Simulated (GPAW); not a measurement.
## How the form of the self-energy moves the gap of AlN (P6_3mc)

Wanted: the gap of AlN (P6_3mc) under several approximations, with cost.

Method: LDA and many-body steps on it, plane waves, in GPAW 26.7.0.

Most raw output is cut from this account.

The database entry behind the starting cell differs from later determinations by our own check (inner coordinate u about 0.002 short), so it need not match the best structure at ambient conditions.

**1. The starting structure**

It takes space group P6_3mc (No. 186, hexagonal). The conventional cell has a = 3.113 Å, b = 3.113 Å, c = 4.981 Å, α = 90.00°, β = 90.00°, γ = 120.00°. Nearest to Al lie 4 N at 1.89 Å. N has 4 Al at 1.89 Å nearest. Farther neighbours and most contacts between anions are not listed.

As a file:

```cif
data_structure
_symmetry_space_group_name_H-M 'P 1'
_symmetry_Int_Tables_number 1
_cell_length_a 3.1130
_cell_length_b 3.1130
_cell_length_c 4.9810
_cell_angle_alpha 90.000
_cell_angle_beta 90.000
_cell_angle_gamma 120.000
_cell_volume 41.80
loop_
_atom_site_label
_atom_site_type_symbol
_atom_site_fract_x
_atom_site_fract_y
_atom_site_fract_z
_atom_site_occupancy
Al1 Al 0.33333 0.66667 0.00000 1
Al2 Al 0.66667 0.33333 0.50000 1
N3 N 0.33333 0.66667 0.38000 1
N4 N 0.66667 0.33333 0.88000 1
```

The cell and positions come from the Crystallography Open Database and are kept as given unless a step says otherwise.

**2. Empty states on the mesh, 6×6×4 mesh, 184 bands**

This step: GPAW 26.7.0; DFT, LDA, plane waves, PAW.

The sums over transitions need many empty states on a uniform mesh; this step solves for them.

Input file run.py:

```python
import json
import numpy as np
from gpaw.mpi import world
from gpaw import GPAW

calc = GPAW('gs.gpw').fixed_density(kpts={'size': (6, 6, 4), 'gamma': True},
    parallel={'domain': 1, 'band': 1},
    txt='nscf.txt')
calc.diagonalize_full_hamiltonian(nbands=184)
calc.write('full.gpw', mode='all')
res = {}
kpts = calc.get_ibz_k_points()
res['kpts'] = kpts
res['eigenvalues'] = [calc.get_eigenvalues(kpt=k) for k in range(len(kpts))]
res['n_electrons'] = calc.get_number_of_electrons()

if world.rank == 0:
    with open('result.json', 'w') as f:
        json.dump(res, f, default=lambda x: x.tolist())
```

Started as:

```
> mpirun -n 4 gpaw python run.py
```

Wall time 24 s (4 MPI ranks of Arm Neoverse V1, shared host); peak memory 1.5 GiB.

This step gave:

```yaml
gap: 4.245 eV
k_of_the_valence_top: 0, 0, 0
k_of_the_conduction_bottom: 0, 0, 0
least_direct_gap: 4.245 eV
k_points_computed: 24
lowest_point_of_the_top_converged_band_above_the_valence_top: 136.4233 eV
```

On this mesh the gap is 4.245 eV.

**3. G0W0, Godby-Needs plasmon pole**

Now the one-shot GW correction: screening in the RPA, then the self-energy of the levels asked for.

This step: G0W0 with a vertex from the rALDA kernel on LDA, plane waves, PAW.

Input file run.py:

```python
import json
import numpy as np
from gpaw.mpi import world
from gpaw.response.g0w0 import G0W0

gw = G0W0('full.gpw',
    filename='gw',
    kpts=[0],
    bands=(6, 10),
    ecut=150,
    nbands=174,
    integrate_gamma='WS',
    ppa=True,
    xc='rALDA',
    fxc_mode=None,
    fxc_modes=['GWP', 'GWS', 'GWG'],
    do_GW_too=True)
gw.calculate()
res = {mode: {k: v for k, v in r.items() if k != 'sigma_eskwn'}
       for mode, r in gw.all_results.items()}

if world.rank == 0:
    with open('result.json', 'w') as f:
        json.dump(res, f, default=lambda x: x.tolist())
```

Started as:

```
> mpirun -n 4 gpaw python run.py
```

Wall time 9.1 min (4 MPI ranks); peak memory 3 GiB; 36 min of CPU time.

This step gave:

- gap with the vertex in the polarisability: 5.622 eV
- gap with the vertex in the self-energy: 6.051 eV
- gap with the vertex in both: 5.872 eV
- G0W0 gap on the points computed: 5.813 eV
- least direct G0W0 gap on the computed points: 5.813 eV
- Z at the valence top: 0.7912
- Z at the conduction bottom: 0.8212
- starting gap on the mesh: 4.245 eV
- k of the valence top: 0, 0, 0
- k of the conduction bottom: 0, 0, 0

The gap on the mesh goes from 4.25 eV to 5.81 eV, a correction of +1.57 eV.

**4. G0W0 with rALDA vertex**

Changes to run.py since step 3:

```diff
@@ -9,4 +9,4 @@
     bands=(6, 10),
-    ecut=150,
-    nbands=174,
+    ecut=90,
+    nbands=81,
     integrate_gamma='WS',
@@ -14,5 +14,3 @@
     xc='rALDA',
-    fxc_mode=None,
-    fxc_modes=['GWP', 'GWS', 'GWG'],
-    do_GW_too=True)
+    fxc_mode='GWG')
 gw.calculate()
```

Started as:

```
> mpirun -n 4 gpaw python run.py
```

Wall time 2.5 min (4 MPI ranks); peak memory 1.9 GiB.

Numbers from this step:

```yaml
quasiparticle_gap_on_the_points_computed: 5.754 eV
least_direct_quasiparticle_gap_on_the_computed_points: 5.754 eV
z_at_the_valence_top: 0.7985
z_at_the_conduction_bottom: 0.8331
starting_gap_on_the_mesh: 4.245 eV
k_of_the_valence_top: 0, 0, 0
k_of_the_conduction_bottom: 0, 0, 0
```

Against G0W0 in GPAW (6×6×4 mesh, 174 bands, screening to 150 eV, Godby-Needs plasmon pole), the gap moves by −0.059 eV.

**5. The runs together**

Times are wall times on 4 MPI ranks of Arm Neoverse V1, shared host, good to a factor of about two.

| run | mesh | bands | screening cutoff (eV) | DFT gap (eV) | gap on the mesh (eV) | direct (eV) | time |
| --- | --- | --- | --- | --- | --- | --- | --- |
| G0W0, Godby-Needs plasmon pole | 6×6×4 | 174 | 150 | 4.245 | 5.813 | 5.813 | 9.1 min |
| G0W0 with rALDA vertex | 6×6×4 | 81 | 90 | 4.245 | 5.754 | 5.754 | 2.5 min |

**6. What came out**

| Item | Value |
| --- | --- |
| G0W0, Godby-Needs plasmon pole | 5.813 eV |
| G0W0 with rALDA vertex | 5.754 eV |
| known limits | not at the basis limit |

**Reading.** G0W0 with rALDA vertex: −0.059 eV against G0W0, Godby-Needs plasmon pole, at other bands or cutoff, so not like for like. With the rALDA kernel as a vertex the gap is 5.62 eV (in the polarisability), 6.05 eV (in the self-energy) and 5.87 eV (in both), against 5.81 eV without. Bands and cutoff are finite, so the gap is not at the basis limit. The miss can reach some tenths of an eV and take either sign; the mesh is an error of its own. These stock PAW sets were not made for GW. In the G0W0 runs levels were corrected at 1 k point alone, so a gap called «on the mesh» is the least over those, and an edge elsewhere would be missed.

[Paths, hosts, dates, memory and timing lines, banners, echoed tables and standing remarks are left out of the program output.]

[Logs are printed without paths, hosts, clocks, repeated set-up lines and the standing remarks that a program may print on its own settings, such as how far it seeks lower states.]

[Runs of the session that timed out or met a known fault of the program may be left out.]

[Hosts, paths, dates, database ids (printed as entryN), source tags and the programs' standing remarks are cut or masked in the printed files.]
